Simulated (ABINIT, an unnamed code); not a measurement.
# AlAs (F-43m): zone-centre phonons

Wanted: the vibrations of AlAs (F-43m) at Γ, by two programs.

Calculated with ABINIT 10.8.3; DFT PBEsol, scalar-relativistic, plane waves, PseudoDojo norm-conserving pseudopotentials.

### 1. Set-up

It takes space group F-43m (No. 216, cubic). Conventional cell: a = 5.674 Å, b = 5.674 Å, c = 5.674 Å, α = 90.00°, β = 90.00°, γ = 90.00°. Nearest to Al lie 4 As at 2.46 Å. Nearest to As lie 4 Al at 2.46 Å. Farther neighbours are not listed.

### 2. Relaxing the cell and atoms

The harmonic expansion starts where the forces on the atoms vanish, and stress shifts the frequencies, so cell and atoms are relaxed with tight thresholds.

The starting cell comes from a relaxation made beforehand in the unnamed code (PBEsol, PseudoDojo NC).

Contents of relax.abi:

```
# relaxation
ionmov 2
optcell 2
ecutsm 0.5
dilatmx 1.08
ntime 40
tolmxf 1.0d-05
tolvrs 1.0d-14
prtwf 0
prtden 0
chksymtnons 0

# basis, mesh and filling
ecut 38.0
ngkpt 8 8 8
nshiftk 1
shiftk 0.0 0.0 0.0
istwfk *1
occopt 1
nband 9
nstep 100
diemac 9.0
prtebands 0
prtgsr 0
useylm 1

# cell and atoms
acell 3*1.0 Angstrom
rprim 
    0.0 2.8368033 2.8368033
    2.8368033 0.0 2.8368033
    2.8368033 2.8368033 0.0
ntypat 2
znucl 13 33
natom 2
typat 1 2
xred 
    0.0 0.0 0.0
    0.25 0.25 0.25
pp_dirpath "./pseudo"
pseudos "Al.upf, As.upf"
```

On the command line:

```console
> OMP_NUM_THREADS=1 mpirun -n 8 abinit relax.abi > relax.log
```

Numbers of over 12 decimals in the logs are rounded to 6 here.

relax.abo, the main output file:

```text
[banners, grids, parts of the stress and lines that vanish by symmetry left out]
- input  file    -> relax.abi
- output file    -> relax.abo
- root for input  files -> relaxi
[...]
Symmetries : space group F-4 3 m (#216); Bravais cF (face-center cubic)
[...]
mpw =        4372          nfft =      110592          nkpt =          29
[...]
== DATASET  1 ==================================================================
[...]
cutoff_energies: {ecut:  38.0, pawecutdg:  -1.0, }
[...]
ETOT  1  -101.84964366188    -1.018E+02 1.746E+00 6.691E+03
 ETOT  2  -106.90311946647    -5.053E+00 2.336E-01 1.355E+04
 ETOT  3  -108.00910117186    -1.106E+00 1.132E-02 2.792E+03
 ETOT  4  -108.19837056049    -1.893E-01 3.234E-04 8.730E+02
 ETOT  5  -108.25625633027    -5.789E-02 9.601E-05 2.901E+02
[...]
At SCF step   15       vres2   =  7.32E-15 < tolvrs=  1.00E-14 =>converged.
[...]
sigma(1 1)= -6.53231884E-07  sigma(3 2)=  0.00000000E+00
  sigma(2 2)= -6.53231884E-07  sigma(3 1)=  0.00000000E+00
  sigma(3 3)= -6.53231884E-07  sigma(2 1)=  0.00000000E+00
[...]
convergence: {deltae: -7.930E-12, res2:  7.320E-15, residm:  4.200E-16, diffor: null, }
etotal    :  -1.08284566E+02
[...]
ETOT  1  -108.28456625537    -1.083E+02 1.345E-10 1.840E-03
[...]
At SCF step    9       vres2   =  2.40E-16 < tolvrs=  1.00E-14 =>converged.
[...]
sigma(1 1)= -5.09702734E-07  sigma(3 2)=  0.00000000E+00
  sigma(2 2)= -5.09702734E-07  sigma(3 1)=  0.00000000E+00
  sigma(3 3)= -5.09702734E-07  sigma(2 1)=  0.00000000E+00
[...]
convergence: {deltae:  2.416E-12, res2:  2.404E-16, residm:  1.716E-20, diffor: null, }
etotal    :  -1.08284566E+02
[...]
ETOT  1  -108.28456451735    -1.083E+02 6.001E-10 2.322E-02
[...]
ETOT  8  -108.28456642209    -1.350E-11 7.816E-18 2.247E-13
 ETOT  9  -108.28456642209     3.823E-12 2.224E-19 3.051E-15
 At SCF step    9       vres2   =  3.05E-15 < tolvrs=  1.00E-14 =>converged.
[...]
sigma(1 1)= -1.09412957E-08  sigma(3 2)=  0.00000000E+00
  sigma(2 2)= -1.09412958E-08  sigma(3 1)=  0.00000000E+00
  sigma(3 3)= -1.09412957E-08  sigma(2 1)=  0.00000000E+00
[...]
convergence: {deltae:  3.823E-12, res2:  3.051E-15, residm:  2.224E-19, diffor: null, }
etotal    :  -1.08284566E+02
[...]
At Broyd/MD step   3, gradients are converged :
[...]
sigma(1 1)= -1.09412957E-08  sigma(3 2)=  0.00000000E+00
  sigma(2 2)= -1.09412958E-08  sigma(3 1)=  0.00000000E+00
  sigma(3 3)= -1.09412957E-08  sigma(2 1)=  0.00000000E+00
[...]
- sigma(1 1)= -3.21904035E-04  sigma(3 2)=  0.00000000E+00
- sigma(2 2)= -3.21904035E-04  sigma(3 1)=  0.00000000E+00
- sigma(3 3)= -3.21904035E-04  sigma(2 1)=  0.00000000E+00
[...]
fcart      2.5173366865E-29  2.5050749394E-29 -7.5397483124E-29
           strten     -1.0941295748E-08 -1.0941295750E-08 -1.0941295747E-08
================================================================================

[key lines of the parts left out:]
pressure_GPa:   3.2190E-04
Total energy (etotal) [Ha]= -1.08284566422091E+02
```

The job ended after 19 s (8 MPI ranks of Arm Neoverse V2, shared host; 2.5 min of CPU time).

Little changed from the start: no atom moved by 0.005 Å and no cell edge by 0.1 %.

This step gave:

```yaml
volume_per_atom: 22.84 Å³
pressure: 3.22e-4 GPa
```

### 3. Ground state

First-order wavefunctions inherit every error of the ground state, hence the very tight tolvrs.

Contents of gs.abi:

```
# ground state
tolvrs 1.0d-16
prtden 1
prtwf 1

# basis, mesh and filling
ecut 38.0
ngkpt 8 8 8
nshiftk 1
shiftk 0.0 0.0 0.0
istwfk *1
occopt 1
nband 9
nstep 100
diemac 9.0
prtebands 0
prtgsr 0
useylm 1

# cell and atoms
acell 3*1.0 Angstrom
rprim 
    0.0 2.837056369 2.837056369
    2.837056369 0.0 2.837056369
    2.837056369 2.837056369 0.0
ntypat 2
znucl 13 33
natom 2
typat 1 2
xred 
    0.0 0.0 0.0
    0.25 0.25 0.25
pp_dirpath "./pseudo"
pseudos "Al.upf, As.upf"
```

On the command line:

```console
> OMP_NUM_THREADS=1 mpirun -n 8 abinit gs.abi > gs.log
```

gs.abo, the main output file:

```text
[banners, grids, parts of the stress and lines that vanish by symmetry left out]
- input  file    -> gs.abi
- output file    -> gs.abo
- root for input  files -> gsi
[...]
Symmetries : space group F-4 3 m (#216); Bravais cF (face-center cubic)
[...]
mpw =        3479          nfft =       91125          nkpt =          29
[...]
== DATASET  1 ==================================================================
[...]
cutoff_energies: {ecut:  38.0, pawecutdg:  -1.0, }
[...]
ETOT  1  -101.96718893410    -1.020E+02 1.515E+00 5.215E+03
 ETOT  2  -106.94403638935    -4.977E+00 2.047E-01 1.076E+04
 ETOT  3  -108.02113608732    -1.077E+00 1.257E-01 2.165E+03
 ETOT  4  -108.20609496609    -1.850E-01 2.887E-03 6.552E+02
 ETOT  5  -108.26682709246    -6.073E-02 1.358E-04 1.496E+02
[...]
ETOT 16  -108.28465107599    -2.046E-12 8.885E-17 2.102E-16
 ETOT 17  -108.28465107600    -1.168E-11 2.013E-17 1.834E-18
 At SCF step   17       vres2   =  1.83E-18 < tolvrs=  1.00E-16 =>converged.
[...]
sigma(1 1)=  2.77507314E-05  sigma(3 2)=  0.00000000E+00
  sigma(2 2)=  2.77507314E-05  sigma(3 1)=  0.00000000E+00
  sigma(3 3)=  2.77507314E-05  sigma(2 1)=  0.00000000E+00
[...]
convergence: {deltae: -1.168E-11, res2:  1.834E-18, residm:  2.013E-17, diffor: null, }
etotal    :  -1.08284651E+02
[...]
sigma(1 1)=  2.77507314E-05  sigma(3 2)=  0.00000000E+00
  sigma(2 2)=  2.77507314E-05  sigma(3 1)=  0.00000000E+00
  sigma(3 3)=  2.77507314E-05  sigma(2 1)=  0.00000000E+00
[...]
- sigma(1 1)=  8.16454706E-01  sigma(3 2)=  0.00000000E+00
- sigma(2 2)=  8.16454706E-01  sigma(3 1)=  0.00000000E+00
- sigma(3 3)=  8.16454706E-01  sigma(2 1)=  0.00000000E+00
[...]
fcart     -0.0000000000E+00 -0.0000000000E+00 -0.0000000000E+00
           strten      2.7750731424E-05  2.7750731424E-05  2.7750731424E-05
================================================================================

[key lines of the parts left out:]
pressure_GPa:  -8.1645E-01
```

Run time: 10 s. Hardware: 8 MPI ranks; 80 s of CPU time.

This step gave:

```
pressure : -0.8165 GPa
```

The cell stands at -0.82 GPa: the relaxation ran with a smoothed cutoff, and the difference is a stress of the finite basis.

### 4. The gap at rest

Empty bands on the ground state's density check that the gap assumed so far is there in this cell.

Contents of gap.abi:

```
# empty bands on the ground state's density
iscf -2
getden_filepath "gso_DEN"
tolwfr 1.0d-12
nbdbuf 2
prtwf 0

# basis, mesh and filling
ecut 38.0
ngkpt 8 8 8
nshiftk 1
shiftk 0.0 0.0 0.0
istwfk *1
occopt 1
nband 13
nstep 100
diemac 9.0
prtebands 0
prtgsr 0
useylm 1

# cell and atoms
acell 3*1.0 Angstrom
rprim 
    0.0 2.837056369 2.837056369
    2.837056369 0.0 2.837056369
    2.837056369 2.837056369 0.0
ntypat 2
znucl 13 33
natom 2
typat 1 2
xred 
    0.0 0.0 0.0
    0.25 0.25 0.25
pp_dirpath "./pseudo"
pseudos "Al.upf, As.upf"
```

On the command line:

```console
> OMP_NUM_THREADS=1 mpirun -n 8 abinit gap.abi > gap.log
```

gap.abo, the main output file:

```text
[banners, grids, parts of the stress and lines that vanish by symmetry left out]
- input  file    -> gap.abi
- output file    -> gap.abo
- root for input  files -> gapi
[...]
Symmetries : space group F-4 3 m (#216); Bravais cF (face-center cubic)
[...]
mpw =        3479          nfft =       91125          nkpt =          29
[...]
== DATASET  1 ==================================================================
[...]
cutoff_energies: {ecut:  38.0, pawecutdg:  -1.0, }
[...]
-outvars: echo values of variables after computation
            acell      1.8897261259E+00  1.8897261259E+00  1.8897261259E+00 Bohr
================================================================================
```

Elapsed: 6.2 s, on 8 MPI ranks; 49 s of CPU time.

Read from the output:

```yaml
gap_on_the_k_mesh: 1.338 eV
```

In this cell the gap on the mesh is 1.3 eV, indirect (smallest direct 1.9 eV), so fixed occupations hold.

### 5. Zone-centre response

The derivative of the wavefunctions by k comes first, since the response to a field is built on it; then the field and the displacements that symmetry doesn't supply are solved at q = 0.

It reads the wavefunctions written in step 3.

Contents of dfpt_gamma.abi:

```
ndtset 2

# common to the responses
getwfk_filepath "gso_WFK"
kptopt 2
nqpt 1
qpt 0.0 0.0 0.0
asr 0
chneut 0

# d/dk
rfelfd1 2
rfdir1 1 1 1
iscf1 -3
tolwfr1 1.0d-20

# displacements, field
rfphon2 1
rfatpol2 1 2
rfdir2 1 1 1
rfelfd2 3
getddk2 1
tolvrs2 1.0d-10
prtwf2 0

# basis, mesh and filling
ecut 38.0
ngkpt 8 8 8
nshiftk 1
shiftk 0.0 0.0 0.0
istwfk *1
occopt 1
nband 9
nstep 100
diemac 9.0
prtebands 0
prtgsr 0
useylm 1

# cell and atoms
acell 3*1.0 Angstrom
rprim 
    0.0 2.837056369 2.837056369
    2.837056369 0.0 2.837056369
    2.837056369 2.837056369 0.0
ntypat 2
znucl 13 33
natom 2
typat 1 2
xred 
    0.0 0.0 0.0
    0.25 0.25 0.25
pp_dirpath "./pseudo"
pseudos "Al.upf, As.upf"
```

On the command line:

```console
> OMP_NUM_THREADS=1 mpirun -n 8 abinit dfpt_gamma.abi > dfpt_gamma.log
```

dfpt_gamma.abo, the main output file:

```text
[banners, grids, parts of the stress and lines that vanish by symmetry left out]
- input  file    -> dfpt_gamma.abi
- output file    -> dfpt_gamma.abo
- root for input  files -> dfpt_gammai
[...]
DATASET    1 : space group F-4 3 m (#216); Bravais cF (face-center cubic)
[...]
nfft =       91125          nkpt =         260
[...]
DATASET    2 : space group F-4 3 m (#216); Bravais cF (face-center cubic)
[...]
nfft =       91125          nkpt =         260
[...]
== DATASET  1 ==================================================================
[...]
cutoff_energies: {ecut:  38.0, pawecutdg:  -1.0, }
[...]
- 33.00000  15.00000  180301                  znucl, zion, pspdat
[...]
Perturbation : derivative vs k along direction   1
[...]
-ETOT  1  -42.585803982593     -4.259E+01 7.442E-01 0.000E+00
 ETOT  2  -42.669240544706     -8.344E-02 9.811E-02 0.000E+00
 ETOT  3  -42.670582631445     -1.342E-03 5.455E-03 0.000E+00
 ETOT  4  -42.670634599690     -5.197E-05 7.367E-04 0.000E+00
 ETOT  5  -42.670637902422     -3.303E-06 5.382E-05 0.000E+00
[...]
At SCF step   21   max residual=  1.00E-20 < tolwfr=  1.00E-20 =>converged.
[...]
Perturbation : derivative vs k along direction   2
[...]
-ETOT  1  -42.585690384036     -4.259E+01 6.459E-01 0.000E+00
[...]
At SCF step   21   max residual=  1.00E-20 < tolwfr=  1.00E-20 =>converged.
[...]
Perturbation : derivative vs k along direction   3
[...]
-ETOT  1  -42.586297176132     -4.259E+01 9.651E-01 0.000E+00
[...]
At SCF step   21   max residual=  1.00E-20 < tolwfr=  1.00E-20 =>converged.
[...]
1        1       1.8817860836   -0.0000000000
     1        2       0.9408930418   -0.0000000000
     1        3       0.9408930418   -0.0000000000
     2        1       0.9408930418   -0.0000000000
     2        2       1.8817860836   -0.0000000000
     2        3       0.9408930418    0.0000000000
     3        1       0.9408930418   -0.0000000000
     3        2       0.9408930418    0.0000000000
     3        3       1.8817860836    0.0000000000
[...]
== DATASET  2 ==================================================================
[...]
cutoff_energies: {ecut:  38.0, pawecutdg:  -1.0, }
[...]
Perturbation : displacement of atom   1   along direction   1
[...]
-ETOT  1   5.464881     -3.043E+01 3.440E-01 1.820E+02
[...]
At SCF step   10       vres2   =  1.22E-11 < tolvrs=  1.00E-10 =>converged.
[...]
Perturbation : displacement of atom   2   along direction   1
[...]
-ETOT  1   17.078345558536     -5.617E+04 4.207E+01 8.638E+02
[...]
At SCF step   11       vres2   =  1.50E-11 < tolvrs=  1.00E-10 =>converged.
[...]
Perturbation : homogeneous electric field along direction   1
[...]
-ETOT  1  -214.32207565671     -2.143E+02 1.113E+02 6.315E+04
[...]
ETOT 11  -228.56692184465     -3.229E-10 7.206E-09 7.163E-10
 ETOT 12  -228.56692184468     -3.490E-11 1.255E-09 4.571E-11
 At SCF step   12       vres2   =  4.57E-11 < tolvrs=  1.00E-10 =>converged.
[...]
Dielectric tensor, in cartesian coordinates,
[...]
1    4   1    4        10.0470169995        -0.0000000000
   1    4   2    4         0.0000000000        -0.0000000000
   1    4   3    4         0.0000000000        -0.0000000000
   2    4   1    4         0.0000000000        -0.0000000000
   2    4   2    4        10.0470169995        -0.0000000000
   2    4   3    4         0.0000000000        -0.0000000000
   3    4   1    4         0.0000000000        -0.0000000000
   3    4   2    4         0.0000000000        -0.0000000000
   3    4   3    4        10.0470169995        -0.0000000000
  Effective charges, in cartesian coordinates,
[...]
1    1   1    4         2.1114824530         0.0000000000
   2    1   1    4         0.0000000000         0.0000000000
   3    1   1    4        -0.0000000000         0.0000000000
   1    2   1    4        -2.1940176644         0.0000000000
   2    2   1    4        -0.0000000000         0.0000000000
[...]
Effective charges, in cartesian coordinates,
[...]
2    4   1    2         0.0000000000         0.0000000000
   3    4   1    2         0.0000000000         0.0000000000
   1    4   2    2         0.0000000000         0.0000000000
   2    4   2    2        -2.1940180130         0.0000000000
   3    4   2    2         0.0000000000         0.0000000000
   1    4   3    2         0.0000000000         0.0000000000
   2    4   3    2         0.0000000000         0.0000000000
   3    4   3    2        -2.1940180130         0.0000000000
  Phonon wavevector (reduced coordinates) :  0.00000  0.00000  0.00000
 Phonon energies in Hartree :
[...]
Phonon frequencies in cm-1    :
-  1.079045E+00  1.079045E+00  1.079046E+00  3.539324E+02  3.539324E+02
-  3.539324E+02
  Phonon at Gamma, with non-analyticity in the
[...]
Phonon energies in Hartree :
[...]
Phonon frequencies in cm-1    :
-  1.079045E+00  1.079045E+00  2.673965E+00  3.539324E+02  3.539324E+02
-  3.871331E+02
  Phonon at Gamma, with non-analyticity in the
[...]
Phonon energies in Hartree :
[...]
Phonon frequencies in cm-1    :
-  1.079045E+00  1.079046E+00  2.673965E+00  3.539324E+02  3.539324E+02
-  3.871331E+02
  Phonon at Gamma, with non-analyticity in the
[...]
Phonon energies in Hartree :
[...]
Phonon frequencies in cm-1    :
-  1.079045E+00  1.079046E+00  2.673965E+00  3.539324E+02  3.539324E+02
-  3.871331E+02
[...]
fcart2     0.0000000000E+00  0.0000000000E+00  0.0000000000E+00
           strten2     0.0000000000E+00  0.0000000000E+00  0.0000000000E+00
================================================================================
```

The job ended after 4.5 min (8 MPI ranks; 36 min of CPU time).

Read from the output:

```
miss of the charge sum rule                                       : 0.08254 e
largest acoustic frequency at the zone centre before the sum rule : 1.08 cm⁻¹
highest optical zone-centre mode (no LO-TO term)                  : 353.9 cm⁻¹
lowest optical zone-centre mode                                   : 353.9 cm⁻¹
mean high-frequency dielectric constant                           : 10.05
largest Born charge in size (third of the trace)                  : 2.194 e
```

Born charge (rows field, columns displacement), before the sum rule (e), principal values of the symmetric part by kind of site:

```csv
atom,atoms with these values,low,middle,high,mean
Al1,1,2.11,2.11,2.11,2.11
As2,1,-2.19,-2.19,-2.19,-2.19
```

In full for As2:

```
-2.19  0.00  0.00
 0.00 -2.19  0.00
 0.00  0.00 -2.19
```

High-frequency dielectric tensor:

```
10.05  0.00  0.00
 0.00 10.05  0.00
 0.00  0.00 10.05
```

The acoustic modes at Γ come out as far as 1.1 cm⁻¹ from zero, where they should vanish, a small numerical error; the Born charges miss their sum rule by 0.083 e, too much: mesh or cutoff is short for the field response.

[end of part 1 of 4]

[Host names and launcher messages were left out of these logs when they were recorded.]

[Logs are printed without paths, hosts, clocks, repeated set-up lines and the standing remarks that a program may print on its own settings, such as how far it seeks lower states.]

[Hosts, paths, dates, database ids (printed as entryN), source tags and the programs' standing remarks are cut or masked in the printed files.]
